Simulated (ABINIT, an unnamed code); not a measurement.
# YbP (Fm-3m): from the cell to the phonon bands, part 2 of 3

How does YbP (Fm-3m) vibrate, and is this structure a minimum?

ABINIT 10.8.3; DFT PBE, scalar-relativistic, plane waves, PseudoDojo norm-conserving, 4f in core pseudopotentials.

So far. Step 4 (Self-consistent run for the response): The cell stands at -3.6 GPa: the relaxation ran with a smoothed and higher cutoff, and the difference is a stress of the finite basis. A stress of this size shows a cutoff too low for these files. Step 5 (Zone-centre response): The acoustic modes at Γ come out as far as 1.1 cm⁻¹ from zero, where they should vanish, a small numerical error. The relaxed cell has a = 5.551 Å (conventional setting).

## Step 6: Phonons on a q mesh

Linear response treats each wavevector of the 2×2×2 mesh in the unit cell; the first-order potentials are kept for the electron-phonon matrix elements.

dfpt_q.abi reads:

```
ndtset 2

# wavevectors
qpt1 0.5 0.0 0.0
qpt2 0.5 0.5 0.0

# displacements
getwfk_filepath "gso_WFK"
getwfq_filepath "gso_WFK"
kptopt 3
nqpt 1
rfphon 1
rfatpol 1 2
rfdir 1 1 1
tolvrs 1.0d-10
prtwf 0
prtpot 1

# basis, mesh and filling
ecut 19.0
ngkpt 8 8 8
nshiftk 1
shiftk 0.0 0.0 0.0
istwfk *1
occopt 7
tsmear 0.01
nband 14
nstep 100
diemac 1000000.0
prtebands 0
prtgsr 0

# cell and atoms
acell 3*1.0 Angstrom
rprim 
    0.0 2.775619733 2.775619733
    2.775619733 0.0 2.775619733
    2.775619733 2.775619733 0.0
ntypat 2
znucl 70 15
natom 2
typat 1 2
xred 
    0.5 0.5 0.5
    0.0 0.0 0.0
pp_dirpath "./pseudo"
pseudos "Yb.upf, P.upf"
```

Run with:

```sh
$ OMP_NUM_THREADS=1 mpirun -n 4 abinit dfpt_q.abi > dfpt_q.log
```

Numbers of over 12 decimals in the logs are rounded to 6 here.

dfpt_q.abo, the main output file:

```text
[banners, grids, parts of the stress and lines that vanish by symmetry left out]
- input  file    -> dfpt_q.abi
- output file    -> dfpt_q.abo
- root for input  files -> dfpt_qi
[...]
DATASET    1 : space group Fm -3 m (#225); Bravais cF (face-center cubic)
[...]
nfft =       27000          nkpt =         512
[...]
DATASET    2 : space group Fm -3 m (#225); Bravais cF (face-center cubic)
[...]
nfft =       27000          nkpt =         512
[...]
== DATASET  1 ==================================================================
[...]
cutoff_energies: {ecut:  19.0, pawecutdg:  -1.0, }
[...]
Perturbation : displacement of atom   1   along direction   1
[...]
-ETOT  1   7.513609     -1.539E+03 3.491E+00 3.064E+02
 ETOT  2   6.928740     -5.849E-01 3.060E-02 2.330E+01
 ETOT  3   6.917252     -1.149E-02 8.482E-04 1.544E+00
 ETOT  4   6.916539     -7.126E-04 3.580E-05 2.242E-01
 ETOT  5   6.916496     -4.289E-05 9.169E-07 8.139E-03
[...]
At SCF step   10       vres2   =  2.59E-11 < tolvrs=  1.00E-10 =>converged.
[...]
Perturbation : displacement of atom   1   along direction   2
[...]
-ETOT  1   3.880650     -1.376E+03 4.587E+00 3.281E+02
[...]
At SCF step    9       vres2   =  2.94E-11 < tolvrs=  1.00E-10 =>converged.
[...]
Perturbation : displacement of atom   2   along direction   1
[...]
-ETOT  1   14.222073677846     -2.196E+02 1.264E+00 4.056E+04
[...]
At SCF step   10       vres2   =  8.84E-12 < tolvrs=  1.00E-10 =>converged.
[...]
Perturbation : displacement of atom   2   along direction   2
[...]
-ETOT  1   5.439058     -1.940E+02 9.726E-01 1.878E+03
[...]
At SCF step   10       vres2   =  4.11E-13 < tolvrs=  1.00E-10 =>converged.
[...]
Phonon wavevector (reduced coordinates) :  0.50000  0.00000  0.00000
 Phonon energies in Hartree :
[...]
Phonon frequencies in cm-1    :
-  9.619601E+01  9.619601E+01  1.554556E+02  2.568515E+02  2.568515E+02
-  3.172546E+02
[...]
== DATASET  2 ==================================================================
[...]
cutoff_energies: {ecut:  19.0, pawecutdg:  -1.0, }
[...]
- 15.00000   5.00000  171031                  znucl, zion, pspdat
[...]
Perturbation : displacement of atom   1   along direction   1
[...]
-ETOT  1   6.772362     -1.482E+03 3.630E+00 7.383E+03
[...]
At SCF step   10       vres2   =  3.42E-11 < tolvrs=  1.00E-10 =>converged.
[...]
Perturbation : displacement of atom   2   along direction   1
[...]
-ETOT  1   7.391934     -2.144E+02 1.205E+00 9.782E+03
[...]
ETOT  9   4.453161     -2.734E-11 8.169E-12 3.531E-09
 ETOT 10   4.453161     -4.405E-12 4.531E-13 2.761E-11
 At SCF step   10       vres2   =  2.76E-11 < tolvrs=  1.00E-10 =>converged.
[...]
Phonon wavevector (reduced coordinates) :  0.50000  0.50000  0.00000
 Phonon energies in Hartree :
[...]
Phonon frequencies in cm-1    :
-  8.336115E+01  8.336115E+01  1.040732E+02  2.468872E+02  2.468872E+02
-  2.880233E+02
[...]
strten1     0.0000000000E+00  0.0000000000E+00  0.0000000000E+00
           strten2     0.0000000000E+00  0.0000000000E+00  0.0000000000E+00
================================================================================
```

Numbers from this step:

```yaml
lowest_mode_on_the_q_mesh_acoustic_ones_at_the_zone_centre_apart: 83.36 cm⁻¹
```

Frequencies (cm⁻¹) before the sum rule at the irreducible wavevectors but Γ, which is solved apart; negative means imaginary. Frequencies by wavevector:

```
q (fractions)  star  mode 1  mode 2  mode 3  mode 4  mode 5  mode 6
      0.5 0 0     4    96.2    96.2   155.5   256.9   256.9   317.2
    0.5 0.5 0     3   83.36   83.36   104.1   246.9   246.9     288
```

## Step 7: Dispersion

anaddb transforms the dynamical matrices to force constants and back along the path; points of the mesh come back as solved, but for the sum rule and, in polar crystals, the LO-TO term at Γ; the rest is interpolation.

anaddb.abi reads:

```
ddb_filepath "all_DDB"
output_file "anaddb.abo"
outdata_prefix "anaddb"
ifcflag 1
ngqpt 2 2 2
nqshft 1
q1shft 0.0 0.0 0.0
asr 1
chneut 0
dipdip 0
dipquad 0
quadquad 0
enunit 0
eivec 0
nph1l 62
qph1l 
    0.0 0.0 0.0 1.0
    0.05 0.0 0.05 1.0
    0.1 0.0 0.1 1.0
    0.15 0.0 0.15 1.0
    0.2 0.0 0.2 1.0
    0.25 0.0 0.25 1.0
    0.3 0.0 0.3 1.0
    0.35 0.0 0.35 1.0
    0.4 0.0 0.4 1.0
    0.45 0.0 0.45 1.0
    0.5 0.0 0.5 1.0
    0.5125 0.025 0.5125 1.0
    0.525 0.05 0.525 1.0
    0.5375 0.075 0.5375 1.0
    0.55 0.1 0.55 1.0
    0.5625 0.125 0.5625 1.0
    0.575 0.15 0.575 1.0
    0.5875 0.175 0.5875 1.0
    0.6 0.2 0.6 1.0
    0.6125 0.225 0.6125 1.0
    0.625 0.25 0.625 1.0
    0.375 0.375 0.75 1.0
    0.3375 0.3375 0.675 1.0
    0.3 0.3 0.6 1.0
    0.2625 0.2625 0.525 1.0
    0.225 0.225 0.45 1.0
    0.1875 0.1875 0.375 1.0
    0.15 0.15 0.3 1.0
    0.1125 0.1125 0.225 1.0
    0.075 0.075 0.15 1.0
    0.0375 0.0375 0.075 1.0
    0.0 0.0 0.0 1.0
    0.05 0.05 0.05 1.0
    0.1 0.1 0.1 1.0
    0.15 0.15 0.15 1.0
    0.2 0.2 0.2 1.0
    0.25 0.25 0.25 1.0
    0.3 0.3 0.3 1.0
    0.35 0.35 0.35 1.0
    0.4 0.4 0.4 1.0
    0.45 0.45 0.45 1.0
    0.5 0.5 0.5 1.0
    0.5 0.475 0.525 1.0
    0.5 0.45 0.55 1.0
    0.5 0.425 0.575 1.0
    0.5 0.4 0.6 1.0
    0.5 0.375 0.625 1.0
    0.5 0.35 0.65 1.0
    0.5 0.325 0.675 1.0
    0.5 0.3 0.7 1.0
    0.5 0.275 0.725 1.0
    0.5 0.25 0.75 1.0
    0.5 0.225 0.725 1.0
    0.5 0.2 0.7 1.0
    0.5 0.175 0.675 1.0
    0.5 0.15 0.65 1.0
    0.5 0.125 0.625 1.0
    0.5 0.1 0.6 1.0
    0.5 0.075 0.575 1.0
    0.5 0.05 0.55 1.0
    0.5 0.025 0.525 1.0
    0.5 0.0 0.5 1.0
```

mrgddb.in reads:

```
all_DDB
merged
3
dfpt_gammao_DDB
dfpt_qo_DS1_DDB
dfpt_qo_DS2_DDB
```

Run with:

```sh
$ mrgddb < mrgddb.in > mrgddb.log
$ OMP_NUM_THREADS=1 anaddb anaddb.abi > anaddb.log
```

anaddb.abo, the main output file:

```text
[banners, grids, parts of the stress and lines that vanish by symmetry left out]
-outvars_anaddb: echo values of input variables ----------------------

 Flags :
[...]
Phonon wavevector (reduced coordinates) :  0.00000  0.00000  0.00000
 Phonon energies in Hartree :
[...]
Phonon frequencies in cm-1    :
-  0.000000E+00  0.000000E+00  0.000000E+00  2.360251E+02  2.360251E+02
-  2.360251E+02
[...]
Phonon wavevector (reduced coordinates) :  0.05000  0.00000  0.05000
 Phonon energies in Hartree :
[...]
Phonon frequencies in cm-1    :
-  1.941957E+01  1.941957E+01  3.116056E+01  2.372339E+02  2.372339E+02
-  2.373174E+02
[...]
Phonon wavevector (reduced coordinates) :  0.10000  0.00000  0.10000
 Phonon energies in Hartree :
[...]
Phonon frequencies in cm-1    :
-  3.739816E+01  3.739816E+01  5.956964E+01  2.404751E+02  2.404751E+02
-  2.411437E+02
[...]
Phonon wavevector (reduced coordinates) :  0.15000  0.00000  0.15000
 Phonon energies in Hartree :
[...]
Phonon frequencies in cm-1    :
-  5.279061E+01  5.279061E+01  8.285848E+01  2.447352E+02  2.447352E+02
-  2.472893E+02
[...]
Phonon wavevector (reduced coordinates) :  0.20000  0.00000  0.20000
 Phonon energies in Hartree :
[...]
Phonon frequencies in cm-1    :
-  6.492123E+01  6.492123E+01  9.949881E+01  2.487406E+02  2.487406E+02
-  2.552061E+02
  Phonon wavevector (reduced coordinates) :  0.25000  0.00000  0.25000
 Phonon energies in Hartree :
[...]
Phonon frequencies in cm-1    :
-  7.360983E+01  7.360983E+01  1.091673E+02  2.514059E+02  2.514059E+02
-  2.639109E+02
  Phonon wavevector (reduced coordinates) :  0.30000  0.00000  0.30000
 Phonon energies in Hartree :
[...]
Phonon frequencies in cm-1    :
-  7.911008E+01  7.911008E+01  1.127169E+02  2.521918E+02  2.521918E+02
-  2.722073E+02
  Phonon wavevector (reduced coordinates) :  0.35000  0.00000  0.35000
 Phonon energies in Hartree :
[...]
Phonon frequencies in cm-1    :
-  8.201744E+01  8.201744E+01  1.118194E+02  2.512587E+02  2.512587E+02
-  2.791150E+02
  Phonon wavevector (reduced coordinates) :  0.40000  0.00000  0.40000
 Phonon energies in Hartree :
[...]
Phonon frequencies in cm-1    :
-  8.314983E+01  8.314983E+01  1.086156E+02  2.493781E+02  2.493781E+02
-  2.841133E+02
  Phonon wavevector (reduced coordinates) :  0.45000  0.00000  0.45000
 Phonon energies in Hartree :
[...]
Phonon frequencies in cm-1    :
-  8.337224E+01  8.337224E+01  1.053981E+02  2.476217E+02  2.476217E+02
-  2.870740E+02
  Phonon wavevector (reduced coordinates) :  0.50000  0.00000  0.50000
 Phonon energies in Hartree :
[...]
Phonon frequencies in cm-1    :
-  8.336040E+01  8.336040E+01  1.040707E+02  2.469145E+02  2.469145E+02
-  2.880475E+02
  Phonon wavevector (reduced coordinates) :  0.51250  0.02500  0.51250
 Phonon energies in Hartree :
[...]
Phonon frequencies in cm-1    :
-  8.342443E+01  8.381981E+01  1.040972E+02  2.469373E+02  2.472153E+02
-  2.880450E+02
  Phonon wavevector (reduced coordinates) :  0.52500  0.05000  0.52500
 Phonon energies in Hartree :
[...]
Phonon frequencies in cm-1    :
-  8.361424E+01  8.516892E+01  1.041749E+02  2.470044E+02  2.481085E+02
-  2.880362E+02
  Phonon wavevector (reduced coordinates) :  0.53750  0.07500  0.53750
 Phonon energies in Hartree :
[...]
Phonon frequencies in cm-1    :
-  8.392314E+01  8.732569E+01  1.042983E+02  2.471125E+02  2.495668E+02
-  2.880169E+02
[...]
Phonon wavevector (reduced coordinates) :  0.50000  0.47500  0.52500
 Phonon energies in Hartree :
[...]
Phonon frequencies in cm-1    :
-  9.599060E+01  9.638065E+01  1.545789E+02  2.566132E+02  2.574680E+02
-  3.164710E+02
  Phonon wavevector (reduced coordinates) :  0.50000  0.45000  0.55000
 Phonon energies in Hartree :
[...]
Phonon frequencies in cm-1    :
-  9.543759E+01  9.691699E+01  1.520319E+02  2.558609E+02  2.591481E+02
-  3.141051E+02
  Phonon wavevector (reduced coordinates) :  0.50000  0.42500  0.57500
 Phonon energies in Hartree :
[...]
Phonon frequencies in cm-1    :
-  9.466745E+01  9.770591E+01  1.480081E+02  2.547563E+02  2.616908E+02
-  3.103380E+02
  Phonon wavevector (reduced coordinates) :  0.50000  0.40000  0.60000
 Phonon energies in Hartree :
[...]
Phonon frequencies in cm-1    :
-  9.389504E+01  9.861971E+01  1.427845E+02  2.535001E+02  2.647824E+02
-  3.054300E+02
  Phonon wavevector (reduced coordinates) :  0.50000  0.37500  0.62500
 Phonon energies in Hartree :
[...]
Phonon frequencies in cm-1    :
-  9.339377E+01  9.952864E+01  1.366787E+02  2.523259E+02  2.680839E+02
-  2.997369E+02
  Phonon wavevector (reduced coordinates) :  0.50000  0.35000  0.65000
 Phonon energies in Hartree :
[...]
Phonon frequencies in cm-1    :
-  9.346278E+01  1.003293E+02  1.300292E+02  2.514545E+02  2.712721E+02
-  2.937042E+02
[...]
Phonon wavevector (reduced coordinates) :  0.50000  0.02500  0.52500
 Phonon energies in Hartree :
[...]
Phonon frequencies in cm-1    :
-  8.373062E+01  8.403066E+01  1.041229E+02  2.470249E+02  2.474489E+02
-  2.880414E+02
  Phonon wavevector (reduced coordinates) :  0.50000  0.00000  0.50000
 Phonon energies in Hartree :
[...]
Phonon frequencies in cm-1    :
-  8.336040E+01  8.336040E+01  1.040707E+02  2.469145E+02  2.469145E+02
-  2.880475E+02
-
```

Read from the output:

| Property | Result |
| --- | --- |
| lowest frequency on the path | 0 cm⁻¹ |

Anaddb. Phonon branches along the path, in cm⁻¹:

```
    point  branch 1  branch 2  branch 3  branch 4  branch 5  branch 6
        Γ         0         0         0       236       236       236
  halfway        74        74       109       251       251       264
        X        83        83       104       247       247       288
  halfway        85        94       105       247       254       288
        U        88       105       114       248       270       287
jump to K        88       105       114       248       270       287
  halfway        81        84       124       242       263       279
        Γ         0         0         0       236       236       236
  halfway        73        73       115       245       245       277
        L        96        96       156       257       257       317
  halfway        93       100       137       252       268       300
        W       102       102       107       252       278       278
  halfway        91        96       105       249       258       287
        X        83        83       104       247       247       288
```

The phonon branches as a text plot (rows in cm⁻¹):

```
    311 |                                      *******
    297 |                                     *       **
    284 |        ****************            *          *********
    271 |       *        **  *** *         **        ***** **
    258 |    *****     **       ****      *   ********** *** **
    245 |  ****   ********************  ******          *   *****
    231 |**                         ******
    218 |
    205 |
    192 |
    178 |
    165 |
    152 |                                      ******
    139 |                    **               *      **
    126 |                  **  **            *         **
    112 |      *****     **      *          *            ***
     99 |    **     ************           *   ******************
     86 |   *    **************** **         **               ***
     73 |      **                *        * *
     59 |  * **                   ***      *
     46 |   *                       *    **
     33 | **                         *  **
     20 | *                          *  *
      7 |*                            **
         Γ           X  U|K            Γ         L        W     X
```

All branches are real along the path.

## Step 8: Sums over the zone

Sums over the zone need many more wavevectors than were solved, so the interpolation is sampled on a dense mesh.

anaddb.abi reads:

```
ddb_filepath "all_DDB"
output_file "anaddb.abo"
outdata_prefix "anaddb"
ifcflag 1
ngqpt 2 2 2
nqshft 1
q1shft 0.0 0.0 0.0
asr 1
chneut 0
dipdip 0
dipquad 0
quadquad 0
prtdos 2
ng2qpt 14 14 14
dosdeltae 4.5563e-06
ntemper 11
temperinc 100.0
tempermin 0.0
```

Run with:

```sh
$ OMP_NUM_THREADS=1 anaddb anaddb.abi > anaddb.log
```

anaddb.abo, the main output file:

```text
-outvars_anaddb: echo values of input variables ----------------------

 Flags :
     ifcflag         1
 Miscellaneous information :
         asr         1
      chneut         0
 Interatomic Force Constants Inputs :
      dipdip         0
     dipquad         0
    quadquad         0
      ifcana         0
      ifcout         0
 Description of grid 1 :
        brav         1
       ngqpt         2         2         2
      nqshft         1
      q1shft
                     0.00000000E+00  0.00000000E+00  0.00000000E+00
 Phonon DOS information :
   dosdeltae  4.55630000E-06
    dossmear  4.55633525E-06
 Description of grid 2 (Fourier interp. or BZ sampling):
      ng2qpt        14        14        14
      ngrids         4
      q2shft         0.00000000E+00  0.00000000E+00  0.00000000E+00

================================================================================

 read the DDB information and perform some checks

  ==== Info on the Cryst% object ====
 Real(R)+Recip(G) space primitive vectors, cartesian coordinates (Bohr,Bohr^-1):
 R(1)=  0.0000000  5.2451611  5.2451611  G(1)= -0.0953260  0.0953260  0.0953260
 R(2)=  5.2451611  0.0000000  5.2451611  G(2)=  0.0953260 -0.0953260  0.0953260
 R(3)=  5.2451611  5.2451611  0.0000000  G(3)=  0.0953260  0.0953260 -0.0953260
 Unit cell volume ucvol=  2.8860676E+02 bohr^3
 Angles (23,13,12)=  6.00000000E+01  6.00000000E+01  6.00000000E+01 degrees
 Time-reversal symmetry is present
 Reduced atomic positions [iatom, xred, symbol]:
    1)    0.5000000  0.5000000  0.5000000  Yb
    2)    0.0000000  0.0000000  0.0000000   P

 DDB file with 3 blocks has been read.

================================================================================

 Calculation of the interatomic forces

       Homogeneous q point set in the B.Z.
 Grid q points  :        8
  1)   0.00000000E+00  0.00000000E+00  0.00000000E+00
  2)   5.00000000E-01  0.00000000E+00  0.00000000E+00
  3)   0.00000000E+00  5.00000000E-01  0.00000000E+00
  4)   5.00000000E-01  5.00000000E-01  0.00000000E+00
  5)   0.00000000E+00  0.00000000E+00  5.00000000E-01
  6)   5.00000000E-01  0.00000000E+00  5.00000000E-01
  7)   0.00000000E+00  5.00000000E-01  5.00000000E-01
  8)   5.00000000E-01  5.00000000E-01  5.00000000E-01

 The interatomic forces have been obtained

================================================================================

 Calculation of phonon density of states

 Average speed of sound partial sums:     0.1632565640E-02 (at units)
-                                   =           3.5715 [km/s]

 Debye frequency from partial sums:     0.9629095146E-03 (Ha)
-                                 =     0.6335640250E+01 (THz)
-Debye temperature from partial sums:     0.3040627759E+03 (K)

 Average speed of sound:     0.1933778443E-02 (at units)
-                      =           4.2305 [km/s]

 Debye frequency from DOS:     0.1140568940E-02 (Ha)
-                        =     0.7504583115E+01 (THz)
-Debye temperature from DOS:     0.3601631853E+03 (K)

-
```

Numbers from this step:

```
share of modes beyond 3i cm⁻¹ on the dense interpolated mesh : 0
zero-point energy per atom                                   : 33.98 meV
heat capacity at 300 K                                       : 23.14 J/(mol atoms K)
vibrational entropy at 300 K                                 : 32.38 J/(mol atoms K)
```

The phonon density of states has structure finer than the step of the table below, so its rows give means over 10 cm⁻¹, whole bins alone (the curve runs from -30 to 346 cm⁻¹). Peaks (cm⁻¹: height): 92.0: 0.143, 250.0: 0.191, 288.0: 0.0831.

Tetrahedra. The phonon density of states by wavenumber; means over each step:

wavenumber (cm⁻¹), phonon density of states (1/cm⁻¹/cell) and a bar:
```
        0      0.000 
       10      0.000 
       20      0.000 
       30      0.001 
       40      0.002 
       50      0.003 #
       60      0.006 ##
       70      0.011 ###
       80      0.027 ########
       90      0.096 ############################
      100      0.060 #################
      110      0.020 ######
      120      0.026 ########
      130      0.027 ########
      140      0.015 ####
      150      0.006 ##
      160      0.000 
      170      0.000 
      180      0.000 
      190      0.000 
      200      0.000 
      210      0.000 
      220      0.000 
      230      0.000 
      240      0.016 #####
      250      0.104 ##############################
      260      0.047 ##############
      270      0.039 ###########
      280      0.023 #######
      290      0.046 #############
      300      0.016 #####
      310      0.007 ##
      320      0.000 
      330      0.000
```

Harmonic thermodynamic functions per atom, summed over the density of states scaled to three modes an atom; melting is ignored. Thermodynamic functions:

```
T (K)  F_vib (meV/atom)  S (J/mol-atom/K)  C_V (J/mol-atom/K)
    0             33.98                 0                   0
   50             33.51             3.278               6.993
  100             29.91             10.69               14.68
  200              11.9             23.35                21.2
  300            -17.24             32.38               23.14
  400            -54.46             39.16               23.89
  500            -97.93             44.53               24.26
  600            -146.4             48.98               24.47
  700            -199.2             52.76               24.59
  800            -255.6             56.05               24.67
  900            -315.3             58.96               24.73
 1000            -377.8             61.57               24.77
```

At 300 K the heat capacity has reached 93 % of the Dulong-Petit value.

(Continued in part 3 of 3.)

[Host names and launcher messages were left out of these logs when they were recorded.]

[Logs are printed without paths, hosts, clocks, repeated set-up lines and the standing remarks that a program may print on its own settings, such as how far it seeks lower states.]

[Hosts, paths, dates, database ids (printed as entryN), source tags and the programs' standing remarks are cut or masked in the printed files.]
